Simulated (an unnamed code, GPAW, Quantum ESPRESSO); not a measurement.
# Angle-resolved view of monolayer AlClO, part 2 of 8

Aim: the bands that angle-resolved photoemission would see on monolayer AlClO, and the vacuum level.

unnamed code, Quantum ESPRESSO 7.5 and GPAW 26.7.0; DFT, LDA, plane-wave PAW, default files, scalar-relativistic (the session's first sound run).

So far, gap on the k-mesh (eV): step 2 (the crystal that the slab is cut from) 3.29.

## 3. Relaxing the atoms

System of this step: AlClO. The cell holds 6 atoms: 2 Cl, 2 Al and 2 O. Its edges and angles: a = 3.610 Å, b = 3.620 Å, c = 19.602 Å, α = 90.0°, β = 90.0°, γ = 90.0°. It derives from AlClO. How the cell was made: sheets cut from a layered crystal; 1 sheet. Regions: L1, 1 atom (1 Cl); L2, 2 atoms (1 O and 1 Al); L3, 2 atoms (1 Al and 1 O); rest, 1 atom (1 Cl). Vacuum lies along c.

The cut or typed positions aren't at rest, and spectra shift with geometry, so the relaxation comes first. A dispersion term is on. Its parameters are those fitted for PBE, a rough choice beside LDA, which binds strongly by itself.

File input.yaml:

```yaml
crystal:
  lattice:
    - [3.61, 0.0, 0.0]
    - [0.0, 3.62, 0.0]
    - [0.0, 0.0, 19.602]
  atoms:
    - { symbol: Cl, position: [0.5, 0.5, 0.617385981] }
    - { symbol: Al, position: [0.0, 0.5, 0.527390062] }
    - { symbol: O, position: [0.0, 0.0, 0.523477196] }
    - { symbol: O, position: [0.5, 0.5, 0.476522804] }
    - { symbol: Al, position: [0.5, 0.0, 0.472609938] }
    - { symbol: Cl, position: [0.0, 0.0, 0.382614019] }
kpoints:
  mp_grid: { grid: [6, 6, 1] }
scf:
  occupations: { method: fermi_dirac, width: 0.02 }
  n_extra_bands: 8
hamiltonian:
  xc: lda
  pseudopotentials: { kind: paw }
  dispersion: d3bj
output:
  forces: true
  write_potential: true
  volumetric_format: []
relax:
  f_tol: 0.03
  max_steps: 45
  cell: { fix: [c, alpha, beta] }
```

Command:

```bash
$ dft run input.yaml --threads 4 --pin off --max-ram 12288MiB --backend cpu --events-out ev --progress --plain --runs-dir out
```

Numbers of over 12 decimals in the logs are rounded to 6 here.

Log:

```text
Warning: the engine holds no damping parameters fitted to this dispersion correction and functional, so the run takes those fitted to pbe (hamiltonian.dispersion, under Limitations)
[...]
Crystal: 6 atoms, lattice volume = 256.163 Å³
Basis set: ecut = 420 eV, 4957 PW (Γ)
Bands: 24, of which v1, the nominal top of the filled ones, is band 16 counted from 1 (15 counted from 0)
Symmetry: 8 space group operations
[...]
k-points: 16 of 36
[...]
SCF iter   1: F=—  HF=-4233.033439 eV  |F-HF|=—  |Δ(HF+E_count)|=         —  Δρ=6.52e-3  dr2=1.06e-1  ethr=1.77e-3  ⟨swp⟩=11.1  Hψ=2803  notcnv=0  defer=2
[...]
SCF iter   7: F=-4233.001910 eV  HF=-4233.001910 eV  |F-HF|=1.84e-8  |Δ(HF+E_count)|=   1.75e-7  Δρ=2.31e-6  dr2=2.70e-8  ethr=3.13e-10  ⟨swp⟩=11.3  Hψ=2914  notcnv=0
SCF 1 converged in 7 iterations: F = -4233.001910 eV  dr2 = 2.70e-8
[...]
relax step   1: F+E_penalty+E_count = -4233.00191042 eV  Δ(F+E_penalty+E_count) = +0.000e0 eV  max|allowed force component| = 2.668e0 eV/Å  Δτ_max = 0.0000 Å  P = -3.514 GPa  Ω = 256.163 Å³  fix = [c, alpha, beta]  reactions: c -1.293 GPa  (7 SCF iters, dr2 threshold 1.00e-7 eV, accepted)
Crystal: 6 atoms, lattice volume = 242.638 Å³
Basis set: ecut = 420 eV, 4707 PW (Γ)
[...]
iter 1 solved again at ethr=6.04e-4 eV; its pass at ethr=3.10e-3 eV (dr2=1.93e-1 eV) is discarded
[...]
SCF iter   7: F=-4234.093595 eV  HF=-4234.093595 eV  |F-HF|=2.45e-9  |Δ(HF+E_count)|=   7.15e-9  Δρ=4.84e-6  dr2=4.35e-8  ethr=1.87e-9  ⟨swp⟩=11.1  Hψ=2888  notcnv=0
SCF 2 converged in 7 iterations: F = -4234.093595 eV  dr2 = 4.35e-8
[...]
relax step   2: F+E_penalty+E_count = -4234.09359494 eV  Δ(F+E_penalty+E_count) = -1.092e0 eV  max|allowed force component| = 2.026e0 eV/Å  Δτ_max = 0.1117 Å  P = -2.473 GPa  Ω = 242.638 Å³  energy of the carried Pulay correction = +1.154e-2 eV  fix = [c, alpha, beta]  reactions: c -0.214 GPa  (7 SCF iters, dr2 threshold 6.00e-7 eV, accepted)
Crystal: 6 atoms, lattice volume = 228.644 Å³
Basis set: ecut = 420 eV, 4421 PW (Γ)
[...]
SCF iter   7: F=-4234.860328 eV  HF=-4234.860328 eV  |F-HF|=7.78e-8  |Δ(HF+E_count)|=   2.81e-7  Δρ=8.42e-6  dr2=1.77e-7  ethr=1.87e-9  ⟨swp⟩=12.4  Hψ=3206  notcnv=0
SCF 3 converged in 7 iterations: F = -4234.860328 eV  dr2 = 1.77e-7
[...]
relax step   3: F+E_penalty+E_count = -4234.86032804 eV  Δ(F+E_penalty+E_count) = -7.667e-1 eV  max|allowed force component| = 1.058e0 eV/Å  Δτ_max = 0.1652 Å  P = -0.611 GPa  Ω = 228.644 Å³  energy of the carried Pulay correction = +2.415e-2 eV  fix = [c, alpha, beta]  reactions: c +2.481 GPa  (7 SCF iters, dr2 threshold 6.00e-7 eV, accepted)
[...]
relax step   4: F+E_penalty+E_count = -4235.07885537 eV  Δ(F+E_penalty+E_count) = -2.185e-1 eV  max|allowed force component| = 5.455e-1 eV/Å  Δτ_max = 0.1995 Å  P = -1.154 GPa  Ω = 216.719 Å³  energy of the carried Pulay correction = +3.550e-2 eV  fix = [c, alpha, beta]  reactions: c -2.192 GPa  (7 SCF iters, dr2 threshold 6.00e-7 eV, accepted)
[...]
relax step   5: F+E_penalty+E_count = -4235.11277558 eV  Δ(F+E_penalty+E_count) = -3.392e-2 eV  max|allowed force component| = 2.729e-1 eV/Å  Δτ_max = 0.0734 Å  P = +1.075 GPa  Ω = 213.660 Å³  energy of the carried Pulay correction = +3.850e-2 eV  fix = [c, alpha, beta]  reactions: c +0.725 GPa  (6 SCF iters, dr2 threshold 6.00e-7 eV, accepted)
[...]
relax step   6: F+E_penalty+E_count = -4235.12886978 eV  Δ(F+E_penalty+E_count) = -1.609e-2 eV  max|allowed force component| = 2.553e-2 eV/Å  Δτ_max = 0.0144 Å  P = +0.065 GPa  Ω = 216.749 Å³  energy of the carried Pulay correction = +3.547e-2 eV  fix = [c, alpha, beta]  reactions: c +0.130 GPa  (6 SCF iters, dr2 threshold 6.00e-7 eV, accepted)
[...]
relax step   7: F+E_penalty+E_count = -4235.12882538 eV  Δ(F+E_penalty+E_count) = +4.440e-5 eV  max|allowed force component| = 2.801e-3 eV/Å  Δτ_max = 0.0015 Å  P = +0.022 GPa  Ω = 216.866 Å³  energy of the carried Pulay correction = +3.535e-2 eV  fix = [c, alpha, beta]  reactions: c +0.072 GPa  (6 SCF iters, dr2 threshold 7.83e-9 eV, accepted)
[...]
relax step   8: F+E_penalty+E_count = -4235.11626586 eV  Δ(F+E_penalty+E_count) = +1.256e-2 eV  max|allowed force component| = 1.654e-3 eV/Å  Δτ_max = 0.0000 Å  P = -0.085 GPa  Ω = 216.866 Å³  fix = [c, alpha, beta]  reactions: c -0.005 GPa  stress off target by 1.51e-1 GPa on what of the cell is left free  SCF on the basis re-selected at this cell (its energy is not comparable with the rows above)  (6 SCF iters)
[...]
relax step   9: F+E_penalty+E_count = -4235.11693140 eV  Δ(F+E_penalty+E_count) = -6.655e-4 eV  max|allowed force component| = 7.059e-4 eV/Å  Δτ_max = 0.0015 Å  P = +0.000 GPa  Ω = 216.401 Å³  energy of the carried Pulay correction = +4.691e-4 eV  fix = [c, alpha, beta]  reactions: c -0.003 GPa  (5 SCF iters, dr2 threshold 5.70e-8 eV, accepted)
[...]
SCF iter   1: F=—  HF=-4235.116378 eV  |F-HF|=—  |Δ(HF+E_count)|=         —  Δρ=1.12e-5  dr2=4.78e-8  ethr=2.06e-7  ⟨swp⟩=4.4  Hψ=4584  notcnv=0
eigensolver tolerance schedule: the retry pair's looser diagonalisation over-reported the residual by 1376.15 of it (diagonalisation noise at 0.10 of the residual, at the tolerance the schedule requests for it); recorded, not acted on — ethr = c·dr2/N_el stays at c = 1.0e-1
[...]
SCF iter   2: F=—  HF=-4235.116442 eV  |F-HF|=—  |Δ(HF+E_count)|=   6.31e-5  Δρ=5.27e-6  dr2=1.40e-8  ethr=1.49e-10  ⟨swp⟩=3.1  Hψ=889  notcnv=0
[...]
SCF iter   4: F=-4235.116442 eV  HF=-4235.116442 eV  |F-HF|=1.64e-11  |Δ(HF+E_count)|=  4.02e-10  Δρ=1.88e-7  dr2=4.16e-11  ethr=1.00e-12  ⟨swp⟩=9.7  Hψ=2749  notcnv=0
SCF 10 converged in 4 iterations: F = -4235.116442 eV  dr2 = 4.16e-11
relax step  10: F+E_penalty+E_count = -4235.11644156 eV  Δ(F+E_penalty+E_count) = +4.898e-4 eV  max|allowed force component| = 7.099e-4 eV/Å  Δτ_max = 0.0000 Å  P = -0.003 GPa  Ω = 216.401 Å³  fix = [c, alpha, beta]  reactions: c -0.004 GPa  stress off target by 3.86e-3 GPa on what of the cell is left free  SCF on the basis re-selected at this cell (its energy is not comparable with the rows above)  (4 SCF iters)
[...]
WARN: The output density's exchange-correlation potential varies sharply where the density is thin. Do not read a vacuum level from v_tot or v_xc, or from such a field of the output density. On a cell that repeats whose density bears no net charge and no dipole along the vacuum's axis use v_es (v_loc + v_h of the components); under efield.dipole_correction with no amplitude use v_es + v_field, which holds any externa [...]
SCF converged after 4 iterations
Free energy (F): -4235.116442 eV
[...]
Internal energy: -4235.116442 eV  (E = F + TS)
E sigma→0 (E₀):  -4235.116442 eV
Fermi energy:    -0.143419 eV
[...]
--- Forces (eV/Å), atoms counted from 1 ---
  atom   1  Cl     0.00000000     0.00000000     0.00070990
  atom   2  Al     0.00000000     0.00000000    -0.00020747
  atom   3  O      0.00000000     0.00000000     0.00050869
  atom   4  O      0.00000000     0.00000000    -0.00050869
  atom   5  Al     0.00000000     0.00000000     0.00020747
  atom   6  Cl     0.00000000     0.00000000    -0.00070990
  max |Σ_I F_I| component: 0.00e0 eV/Å
--- Stress (GPa, compression-positive) ---
        0.000282       0.000000       0.000000
        0.000000      -0.003864       0.000000
        0.000000       0.000000      -0.004279
  P = ⅓ Tr σ = -0.0026 GPa (-0.026 kbar)
--- Band table (eV; the first three rows and the last of 16) ---
  k-point 0: bands = [... 12 lower, -3.6928, -3.6330, -3.4343, -3.4148, 2.8903, 3.6661, 4.1199, 4.5792, ... 4 higher]
  k-point 1: bands = [... 12 lower, -4.0752, -3.7236, -3.4740, -3.3971, 3.4314, 3.9489, 4.5922, 4.7459, ... 4 higher]
  k-point 2: bands = [... 12 lower, -4.3283, -3.9084, -3.4502, -3.3711, 4.3798, 4.5165, 4.5774, 5.3884, ... 4 higher]
  k-point 15: bands = [... 12 lower, -4.3298, -4.3298, -4.0954, -4.0954, 4.0752, 4.0752, 4.2390, 4.2390, ... 4 higher]
--- Relaxed structure (8 steps of the walk, 8 accepted, 2 SCFs on fresh bases) ---
  F+E_penalty+E_count = -4235.11644156 eV   max|allowed force component| = 7.099e-4 eV/Å   (the final SCF, on the basis selected at the relaxed cell)
  cell:  # Å, volume = 216.4010 Å³
    - [3.090831, 0.0, 0.0]
    - [0.0, 3.571771, 0.0]
    - [0.0, 0.0, 19.602]
  atoms:
    - { symbol: Cl, position: [0.5, 0.5, 0.626312] }
    - { symbol: Al, position: [0, 0.5, 0.541696] }
    - { symbol: O, position: [0, 0, 0.519776] }
    - { symbol: O, position: [0.5, 0.5, 0.480224] }
    - { symbol: Al, position: [0.5, 0, 0.458304] }
    - { symbol: Cl, position: [0, 0, 0.373688] }
```

Wall time 9.5 s (4 threads of AMD EPYC 9R14 (Zen 4), shared host); peak memory 0.58 GiB.

Step by step:

| step | energy less that of the first step (eV) | largest force component (eV/Å) | pressure (GPa) | volume (Å³) |
| --- | --- | --- | --- | --- |
| 1 | 0.0000 | 2.6677 | -3.51 | 256.16 |
| 2 | -1.0917 | 2.0257 | -2.47 | 242.64 |
| 3 | -1.8584 | 1.0580 | -0.61 | 228.64 |
| 4 | -2.0769 | 0.5455 | -1.15 | 216.72 |
| 5 | -2.1109 | 0.2729 | 1.07 | 213.66 |
| 6 | -2.1270 | 0.0255 | 0.07 | 216.75 |
| 7 | -2.1269 | 0.0028 | 0.02 | 216.87 |
| 8* | -2.1144 | 0.0017 | -0.08 | 216.87 |
| 9 | -2.1150 | 0.0007 | 0.00 | 216.40 |
| 10* | -2.1145 | 0.0007 | 0.00 | 216.40 |

Relaxation steps marked * repeat the geometry before them on a plane-wave basis chosen anew for their cell, so energy and pressure can jump there.

The run keeps the 8 symmetry operations that it works with, so distortions that break them were not tested.

| cell as run | before | after | change |
| --- | --- | --- | --- |
| a (Å) | 3.610 | 3.091 | -14.4 % |
| b (Å) | 3.620 | 3.572 | -1.3 % |

The atoms that moved most (Å, along periodic axes as changes of fractional coordinates times the final cell, across vacuum about the mean position):

| atom | dx | dy | dz | length |
| --- | --- | --- | --- | --- |
| Al2 | 0.000 | 0.000 | 0.280 | 0.280 |
| Al5 | 0.000 | 0.000 | -0.280 | 0.280 |
| Cl1 | 0.000 | 0.000 | 0.175 | 0.175 |
| Cl6 | 0.000 | 0.000 | -0.175 | 0.175 |
| O3 | 0.000 | 0.000 | -0.073 | 0.073 |
| O4 | 0.000 | 0.000 | 0.073 | 0.073 |

Final coordinates:

```cif
data_structure
_symmetry_space_group_name_H-M 'P 1'
_symmetry_Int_Tables_number 1
_cell_length_a 3.0908
_cell_length_b 3.5718
_cell_length_c 19.6020
_cell_angle_alpha 90.000
_cell_angle_beta 90.000
_cell_angle_gamma 90.000
_cell_volume 216.40
loop_
_atom_site_label
_atom_site_type_symbol
_atom_site_fract_x
_atom_site_fract_y
_atom_site_fract_z
_atom_site_occupancy
Cl1 Cl 0.50000 0.50000 0.62631 1
Al2 Al 0.00000 0.50000 0.54170 1
O3 O 0.00000 0.00000 0.51978 1
O4 O 0.50000 0.50000 0.48022 1
Al5 Al 0.50000 0.00000 0.45830 1
Cl6 Cl 0.00000 0.00000 0.37369 1
```

A gap read on the k-mesh alone can miss the band edges.

This step gave:

| Quantity | Value |
| --- | --- |
| free energy | -4235.1164 eV |
| Fermi energy | -0.1434 eV |
| pressure | -0.002620 GPa |
| gap on the k-mesh | 6.081 eV |
| ionisation potential, upper face | 7.942 eV |
| upper vacuum level less the lowest empty level (Kohn–Sham affinity) | 1.861 eV |
| ionisation potential, lower face | 7.942 eV |

The relaxation ends with a largest force component of 7.1e-4 eV/Å.

## 4. Bands by layer

The main run: bands along the zone's path, the projected DOS and the planar potential.

File input.yaml:

```yaml
crystal:
  lattice:
    - [3.0908310396, 0.0, 0.0]
    - [0.0, 3.5717707469, 0.0]
    - [0.0, 0.0, 19.602]
  atoms:
    - { symbol: Cl, position: [0.5, 0.5, 0.626311808] }
    - { symbol: Al, position: [0.0, 0.5, 0.5416959913] }
    - { symbol: O, position: [0.0, 0.0, 0.5197763094] }
    - { symbol: O, position: [0.5, 0.5, 0.4802236906] }
    - { symbol: Al, position: [0.5, 0.0, 0.4583040087] }
    - { symbol: Cl, position: [0.0, 0.0, 0.373688192] }
kpoints:
  mp_grid: { grid: [8, 8, 1] }
scf:
  occupations: { method: fermi_dirac, width: 0.02 }
  n_extra_bands: 8
hamiltonian:
  xc: lda
  pseudopotentials: { kind: paw }
output:
  forces: true
  write_potential: true
  volumetric_format: []
  efg: { contact_densities: true }
  dos:
    projected: true
    de: 0.05
    e_range: [-30, 12]
    method: { smearing: { sigma: 0.12, scheme: gaussian } }
  eigenstates:
    kpoints:
      - [0.5, 0.0, 0.0]
      - [0.45833333, 0.0, 0.0]
      - [0.41666667, 0.0, 0.0]
      - [0.375, 0.0, 0.0]
      - [0.33333333, 0.0, 0.0]
      - [0.29166667, 0.0, 0.0]
      # [... 40 more points ...]
      - [0.5, 0.08333333, 0.0]
      - [0.5, 0.04166667, 0.0]
    e_range: [-8.0, 6.0]
    unfold:
      supercell_matrix: [[1, 0, 0], [0, 1, 0], [0, 0, 1]]
      layers:
        axis: 3
        edges: [0.169627, 0.445295, 0.554705, 0.571607, 0.830372]
```

Log:

```text
[...]
Crystal: 6 atoms, lattice volume = 216.401 Å³
Basis set: ecut = 420 eV, 4185 PW (Γ)
Bands: 24, of which v1, the nominal top of the filled ones, is band 16 counted from 1 (15 counted from 0)
Symmetry: 8 space group operations
[...]
k-points: 25 of 64
[...]
SCF iter   1: F=—  HF=-4234.037800 eV  |F-HF|=—  |Δ(HF+E_count)|=         —  Δρ=7.13e-3  dr2=9.75e-2  ethr=1.77e-3  ⟨swp⟩=12.7  Hψ=4744  notcnv=0  defer=2
[...]
SCF iter   7: F=-4234.007776 eV  HF=-4234.007776 eV  |F-HF|=6.13e-8  |Δ(HF+E_count)|=   3.22e-8  Δρ=6.79e-6  dr2=7.14e-8  ethr=3.13e-10  ⟨swp⟩=23.2  Hψ=6016  notcnv=0
SCF 1 converged in 7 iterations: F = -4234.007776 eV  dr2 = 7.14e-8
[...]
NSCF: frozen V_eff on 48 k-points
[...]
SCF converged after 7 iterations
Free energy (F): -4234.007776 eV
[...]
Internal energy: -4234.007776 eV  (E = F + TS)
E sigma→0 (E₀):  -4234.007776 eV
Fermi energy:    -0.142814 eV
[...]
--- Forces (eV/Å), atoms counted from 1 ---
  atom   1  Cl     0.00000000    -0.00000000     0.10688421
  atom   2  Al    -0.00000000     0.00000000     0.03971504
  atom   3  O      0.00000000     0.00000000     0.00450149
  atom   4  O     -0.00000000    -0.00000000    -0.00450149
  atom   5  Al     0.00000000    -0.00000000    -0.03971504
  atom   6  Cl    -0.00000000     0.00000000    -0.10688421
  max |Σ_I F_I| component: 1.39e-17 eV/Å
[...]
atom   1  Cl V_zz =    -9.501447   η = 0.1271   by run symmetry: allowed
            electrostatic potential = -1768.202496 V   contact ρ = 23905.334218 e/Å³
  atom   2  Al V_zz =    -2.151444   η = 0.2811   by run symmetry: allowed
            electrostatic potential = -1219.247401 V   contact ρ = 9978.733188 e/Å³
  atom   3  O  V_zz =    +1.503807   η = 0.9840   by run symmetry: allowed
            electrostatic potential = -612.739609 V   contact ρ = 2122.425315 e/Å³
  atom   4  O  V_zz =    +1.503807   η = 0.9840   by run symmetry: allowed
            electrostatic potential = -612.739609 V   contact ρ = 2122.425315 e/Å³
  atom   5  Al V_zz =    -2.151444   η = 0.2811   by run symmetry: allowed
            electrostatic potential = -1219.247401 V   contact ρ = 9978.733188 e/Å³
  atom   6  Cl V_zz =    -9.501447   η = 0.1271   by run symmetry: allowed
            electrostatic potential = -1768.202496 V   contact ρ = 23905.334218 e/Å³
--- Band table (eV; the first three rows and the last of 25) ---
  k-point 0: bands = [... 12 lower, -3.6933, -3.6334, -3.4348, -3.4154, 2.8902, 3.6660, 4.1198, 4.5790, ... 4 higher]
  k-point 1: bands = [... 12 lower, -3.9160, -3.7048, -3.4641, -3.4048, 3.2141, 3.8327, 4.4057, 4.7000, ... 4 higher]
  k-point 2: bands = [... 12 lower, -4.2889, -3.7951, -3.4751, -3.3824, 3.9359, 4.2280, 4.6364, 5.0284, ... 4 higher]
  k-point 24: bands = [... 12 lower, -4.3301, -4.3301, -4.0956, -4.0956, 4.0751, 4.0751, 4.2390, 4.2390, ... 4 higher]
```

Wall time 3.9 s (4 threads); peak memory 0.6 GiB.

This step gave:

```
free energy                                    : -4234.0078 eV
Fermi energy                                   : -0.1428 eV
gap on the k-mesh                              : 6.082 eV
share of occupied states in no projected shell : 0.008 of the occupied states in the window
ionisation potential, upper face               : 7.943 eV
ionisation potential, lower face               : 7.943 eV
```

A(k,E), total over k along the path and E. Zero: valence-band maximum.

Ten even steps from '0' (0.02 eV⁻¹) to '9' (4.83 eV⁻¹), each cell a mean:
```
002344445555433376651000033000
002556455554578731157312420000
233222444334310000003797532111
320002222320000000000001123333
000000122100000000000000000000
000000000000000000000000000000
000000000000000000000000000000
000000000000000000000000000000
000000000000000000000000000000
000000000000000000000000000000
000000000000000000000000000000
000000000000000000000000000000
000000000000000000000000000000
100000000000000000000000000000
445443466555555410000000001454
223347988754444464444555665322
433356333565333347787766654444
233342223346765569855555555432
333454443323345652420000011233
013322222100246410032112444200
233221111343321243237985211342
754422221134200002321124431016
```
Columns: k along the path (Å⁻¹) from 0 to 3.79 (not evenly spaced); rows upwards: E (eV) from -4.65 to 8.75.

A(k,E), top over k along the path and E. Zero: valence-band maximum.

Ten even steps from '_' (0.01 eV⁻¹) to '@' (1.81 eV⁻¹), each cell a mean:
```
____::::::------==========::::--**======..________----______
____..++++==--------==--==******::__..==##--..--++::________
..::::..::::----------==::..____________::##%%##==::........
::..______....::::::::__________________________..::--------
____________..::::..________________________________________
____________________________________________________________
____________________________________________________________
____________________________________________________________
____________________________________________________________
____________________________________________________________
____________________________________________________________
____________________________________________________________
____________________________________________________________
....______________________________________________________..
******++++==++####************++..__________________::++****
::::::--==##@@####**++====----==##==----======++******--::..
--::::::--++::..::--==--::::::::==**--==++++++++++====------
....::----..______....============##%%++==----::::..........
::..::::::::::::::::::::::::..::::::==::________________..::
______::..........________..::::______==::____..------..____
____::..__________________..__......__..++**++--..____....__
----::..______________..____________....__..::----::..____::
```
Columns: k along the path (Å⁻¹) from 0 to 3.79 (not evenly spaced); rows upwards: E (eV) from -4.65 to 8.75.

A(k,E), middle over k along the path and E. Zero: valence-band maximum.

Values in eV⁻¹, 12 rows by 16 columns, each cell a mean:
```
0.02 0.28 0.57 0.36 0.43 0.70 0.64 0.73 0.80 0.65 0.52 0.12 0.10 0.21 0.06 0.02
0.37 0.31 0.31 0.49 0.51 0.44 0.33 0.14 0.07 0.04 0.12 0.47 0.48 0.37 0.36 0.36
0.04 0.02 0.03 0.22 0.26 0.11 0.02 0.02 0.01 0.01 0.01 0.02 0.03 0.04 0.05 0.05
0.01 0.01 0.01 0.02 0.02 0.02 0.01 0.01 0.01 0.01 0.01 0.01 0.01 0.01 0.01 0.01
0.01 0.01 0.01 0.01 0.01 0.01 0.01 0.01 0.01 0.01 0.01 0.01 0.01 0.01 0.01 0.01
0.01 0.01 0.01 0.01 0.01 0.01 0.01 0.01 0.01 0.01 0.01 0.01 0.01 0.01 0.01 0.01
0.01 0.02 0.02 0.02 0.02 0.02 0.02 0.02 0.02 0.02 0.02 0.02 0.02 0.02 0.01 0.01
0.05 0.05 0.06 0.10 0.13 0.09 0.07 0.06 0.05 0.05 0.05 0.06 0.06 0.05 0.04 0.05
0.46 0.43 0.74 1.09 1.07 0.87 0.61 0.62 0.64 0.66 0.86 0.98 0.90 0.62 0.48 0.47
0.75 0.79 0.88 0.84 0.87 1.11 1.27 0.86 0.97 1.47 1.12 0.92 1.01 1.30 1.18 0.84
0.44 1.02 0.88 0.76 0.70 0.40 0.74 1.68 1.33 0.21 0.29 0.33 0.54 0.66 0.74 0.34
1.57 0.91 0.86 0.74 0.78 1.33 1.14 0.34 0.54 0.97 0.95 0.97 0.76 0.47 0.34 1.38
```
Columns: k along the path (Å⁻¹) from 0 to 3.79 (not evenly spaced); rows upwards: E (eV) from -4.65 to 8.75.

(Part 2 of 8 ends here.)

[Logs are printed without paths, hosts, clocks, repeated set-up lines and the standing remarks that a program may print on its own settings, such as how far it seeks lower states.]

[Hosts, paths, dates, database ids (printed as entryN), source tags and the programs' standing remarks are cut or masked in the printed files.]

[Maps of the electrostatic potential energy from the unnamed code leave out the sawtooth potential of an applied field or a dipole correction, so their vacuum need not be flat; work functions include it.]
